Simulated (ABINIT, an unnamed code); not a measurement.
# PbO (P4/nmm): one GW calculation in two programs, part 2 of 2

Aim: repeat a many-body step on PbO (P4/nmm) in a second program.

ABINIT 10.8.3 and the unnamed code; PBE and many-body steps on it, plane waves. Known limits of the many-body steps: not at the basis limit; no spin-orbit coupling; coarse k mesh.

So far. Step 4 (ABINIT, norm-conserving, Godby-Needs plasmon pole): The gap on the mesh goes from 1.13 eV to 1.25 eV, a correction of +0.13 eV. Step 5 (unnamed code, norm-conserving, Godby-Needs plasmon pole): Against G0W0 in ABINIT (4×4×4 mesh, 177 bands, screening to 141.5 eV, Godby-Needs plasmon pole), the gap moves by +0.038 eV.

The database entry behind the starting cell differs from later determinations by our own check (c about 1 % long), so it need not match the best structure at ambient conditions.

## Step 6: unnamed code, PAW, contour deformation

This step: G0W0 on PBE, plane waves, PAW.

input.yaml

```yaml
crystal:
  lattice:
    - [3.96, 0.0, 0.0]
    - [0.0, 3.96, 0.0]
    - [0.0, 0.0, 5.07]
  atoms:
    - { symbol: Pb, position: [0.0, 0.5, 0.238990104] }
    - { symbol: Pb, position: [0.5, 0.0, 0.761009896] }
    - { symbol: O, position: [0.0, 0.0, 0.0] }
    - { symbol: O, position: [0.5, 0.5, 0.0] }
kpoints:
  mp_grid: { grid: [4, 4, 4] }
hamiltonian:
  xc: pbe
scf:
  occupations: { method: fixed }
gw:
  n_empty_bands: 149
  ecut_chi: 141.5
  qp_bands: [v2, c2]
  qp_kpoints: [[0.0, 0.0, 0.0], [0.5, 0.5, 0.0]]
  screening: { model: contour_deformation }
```

The run is started by

```console
> dft run input.yaml --threads 16 --pin off --max-ram 29491MiB --backend cpu --events-out ev --progress --plain --runs-dir out
```

Numbers of over 12 decimals in the logs are rounded to 6 here.

The log of the run:

```text
[...]
Crystal: 4 atoms, lattice volume = 79.506 Å³
Basis set: ecut = 420 eV, 1577 PW (Γ)
Bands: 24, of which v1, the nominal top of the filled ones, is band 20 counted from 1 (19 counted from 0)
Symmetry: 16 space group operations
[...]
k-points: 18 of 64
[...]
SCF iter   1: F=—  HF=-24947.048531 eV  |F-HF|=—  |Δ(HF+E_count)|=         —  Δρ=1.62e-3  dr2=1.67e-3  ethr=1.77e-3  ⟨swp⟩=4.9  Hψ=1627  notcnv=0  defer=31
[...]
SCF iter   6: F=-24947.050067 eV  HF=-24947.050066 eV  |F-HF|=5.59e-8  |Δ(HF+E_count)|=   5.95e-7  Δρ=6.81e-6  dr2=5.30e-8  ethr=2.50e-10  ⟨swp⟩=6.8  Hψ=1757  notcnv=0
SCF 1 converged in 6 iterations: F = -24947.050067 eV  dr2 = 5.30e-8
[...]
NSCF: frozen V_eff on 18 k-points
G₀W₀ screening: q 1/18
[... further progress lines ...]
SCF converged after 6 iterations
Free energy (F): -24947.050067 eV
[...]
Internal energy: -24947.050067 eV  (E = F + TS)
E sigma→0 (E₀):  -24947.050067 eV
Fermi energy:    8.585217 eV
[...]
--- Band table (eV; the first three rows and the last of 18) ---
  k-point 0: bands = [... 16 lower, 6.8509, 6.9813, 6.9813, 8.5852, 10.9808, 14.0998, 14.1440, 14.1440]
  k-point 1: bands = [... 16 lower, 6.8331, 6.9683, 6.9683, 8.1586, 10.7185, 13.0926, 13.0926, 13.6180]
  k-point 2: bands = [... 16 lower, 6.8156, 6.9529, 6.9529, 7.4910, 10.6934, 12.5408, 12.5408, 12.9062]
  k-point 17: bands = [... 16 lower, 6.2728, 6.2728, 7.5858, 7.5858, 11.9159, 11.9159, 13.2301, 13.2301]
--- G₀W₀: contour deformation, 7 samples at zero and on the imaginary axis and 2 off it, 64 q-points, 149 empty bands' worth ---
[...]
0    19      6.9813   -25.6336     4.8953   -20.6055  0.7004     6.8481     6.8485  root
     0    20      8.5852   -22.1867     2.3788   -19.6535  0.7478     8.4304     8.4308  root
     0    21     10.9808   -10.0629    -3.5543   -14.0792  0.8020    11.4456    11.4427  root
     0    22     14.0998    -8.1442    -4.1827   -12.7141  0.7809    14.4903    14.4870  root
    15    19      7.5873   -26.2646     4.8121   -21.3953  0.7048     7.5300     7.5301  root
    15    20      7.5873   -26.2646     4.8121   -21.3953  0.7048     7.5300     7.5301  root
    15    21      9.6945    -7.8008    -3.1602   -11.1229  0.8064     9.8566     9.8563  root
    15    22      9.6945    -7.8008    -3.1602   -11.1229  0.8064     9.8566     9.8563  root
```

It took 20 s on 16 threads of Arm Neoverse V2, shared host; peak memory 1.2 GiB.

Numbers from this step:

```yaml
g0w0_gap_on_the_points_computed: 1.425 eV
starting_gap_on_the_mesh: 1.109 eV
z_at_the_valence_top: 0.7478
z_at_the_conduction_bottom: 0.8064
k_of_the_valence_top: 0, 0, 0
k_of_the_conduction_bottom: -0.5, -0.5, 0
gap_by_the_linearised_equation: 1.426 eV
```

Against G0W0 in ABINIT (4×4×4 mesh, 177 bands, screening to 141.5 eV, Godby-Needs plasmon pole), the gap moves by +0.171 eV.

## Step 7: unnamed code, norm-conserving, contour deformation

This step: G0W0 on PBE, plane waves, norm-conserving pseudopotentials.

input.yaml: that of step 6 with these lines changed.

```diff
@@ -14,2 +14,3 @@
   xc: pbe
+  pseudopotentials: { kind: nc, accuracy: stringent }
 scf:
@@ -22 +23,4 @@
   screening: { model: contour_deformation }
+  pair_densities: pseudo
+basis:
+  ecutwfc: 1142.88
```

The log of the run:

```text
[...]
Crystal: 4 atoms, lattice volume = 79.506 Å³
Basis set: ecut = 1142.88 eV, 6975 PW (Γ)
Bands: 34, of which v1, the nominal top of the filled ones, is band 28 counted from 1 (27 counted from 0)
Symmetry: 16 space group operations
[...]
k-points: 18 of 64
[...]
0    29     12.9015    -8.5305    -3.5287   -12.4283  0.8016    13.2724    13.2706  root
     0    30     16.0174    -6.8131    -4.1712   -11.3430  0.7811    16.3791    16.3762  root
    15    27      9.5041   -25.2871     4.8299   -20.4390  0.7053     9.4859     9.4859  root
    15    28      9.5041   -25.2871     4.8299   -20.4390  0.7053     9.4859     9.4859  root
    15    29     11.6158    -6.8115    -3.1499   -10.0904  0.8064    11.7449    11.7447  root
    15    30     11.6158    -6.8115    -3.1499   -10.0904  0.8064    11.7449    11.7447  root
[key lines of the parts left out:]
SCF converged after 9 iterations
Free energy (F): -12319.597861 eV
Fermi energy:    10.490427 eV
```

The job ended after 25 s (16 threads; peak memory 2.9 GiB; 5.9 min of CPU time).

This step gave:

```
G0W0 gap on the points computed : 1.410 eV
starting gap on the mesh        : 1.125 eV
k of the valence top            : 0, 0, 0
k of the conduction bottom      : -0.5, -0.5, 0
gap by the linearised equation  : 1.410 eV
```

Against G0W0 in the unnamed code (4×4×4 mesh, 169 bands, screening to 141.5 eV, contour deformation), the gap moves by −0.016 eV.

## Step 8: Side by side

Times are wall times on the hardware named with each run, good to a factor of about two. A run's time includes the screening step that it read.

| run | mesh | bands | screening cutoff (eV) | DFT gap (eV) | gap on the mesh (eV) | direct (eV) | ε∞ used | time |
| --- | --- | --- | --- | --- | --- | --- | --- | --- |
| ABINIT, norm-conserving, Godby-Needs plasmon pole | 4×4×4 | 177 | 141.5 | 1.126 | 1.254 | 2.122 | 6.28 | - |
| unnamed code, norm-conserving, Godby-Needs plasmon pole | 4×4×4 | 177 | 141.5 | 1.125 | 1.292 | - | 6.43 | 17 s |
| unnamed code, PAW, contour deformation | 4×4×4 | 169 | 141.5 | 1.109 | 1.425 | - | 6.46 | 20 s |
| unnamed code, norm-conserving, contour deformation | 4×4×4 | 177 | 141.5 | 1.125 | 1.410 | - | 6.43 | 25 s |

## Step 9: Summary of results

| Quantity | Value |
| --- | --- |
| ABINIT, norm-conserving, Godby-Needs plasmon pole | 1.254 eV |
| unnamed code, norm-conserving, Godby-Needs plasmon pole | 1.292 eV |
| unnamed code, PAW, contour deformation | 1.425 eV |
| unnamed code, norm-conserving, contour deformation | 1.410 eV |
| known limits | not at the basis limit; no spin-orbit coupling; coarse k mesh |

unnamed code, norm-conserving, Godby-Needs plasmon pole lies +0.038 eV from ABINIT, norm-conserving, Godby-Needs plasmon pole; the starts differ by −0.001 eV and the shifts by +0.039 eV. The unnamed code, PAW, contour deformation lies +0.171 eV from ABINIT, norm-conserving, Godby-Needs plasmon pole; the starts differ by −0.017 eV and the shifts by +0.188 eV. The unnamed code, norm-conserving, contour deformation lies +0.156 eV from ABINIT, norm-conserving, Godby-Needs plasmon pole; the starts differ by −0.001 eV and the shifts by +0.156 eV. Rows with PAW differ in potentials and in the treatment of core-valence exchange; only pairs with norm-conserving files and the same frequency model test the programs themselves. The unnamed code builds its density on the GW mesh itself and its time holds the whole chain; ABINIT read a density from a denser mesh. Bands and cutoff are finite, so the gap is not at the basis limit. The miss can reach some tenths of an eV and take either sign; the mesh is an error of its own. In the G0W0 runs levels were corrected at 2 k points alone, so a gap called «on the mesh» is the least over those, and an edge elsewhere would be missed. The 4×4×4 mesh is coarse for this cell (its supercell is 16 Å along the shortest edge). The RPA ε∞ on it, from the PBE start, is 5.92 and 6.68; such meshes misread the long-range screening, most where the gap is narrow. Where an edge is built on 6p states of lead, bismuth or thallium, scalar-relativistic gaps usually stand too wide, by a few tenths to over one eV. The many-body steps are scalar-relativistic: spin-orbit coupling is not in them.

[Paths, hosts, dates, memory and timing lines, banners, echoed tables and standing remarks are left out of the program output.]

[Logs are printed without paths, hosts, clocks, repeated set-up lines and the standing remarks that a program may print on its own settings, such as how far it seeks lower states.]

[Runs of the session that timed out or met a known fault of the program may be left out.]

[Hosts, paths, dates, database ids (printed as entryN), source tags and the programs' standing remarks are cut or masked in the printed files.]

[G0W0 gaps are taken among the corrected bands and points alone; a level outside them can change the order at an edge.]

[Where the unnamed code stands beside ABINIT at settings called matched, ABINIT's density can come from a denser mesh and the files from another edition; pairs whose starting gaps differed by over 0.03 eV were left out, so agreement reads better than it is.]
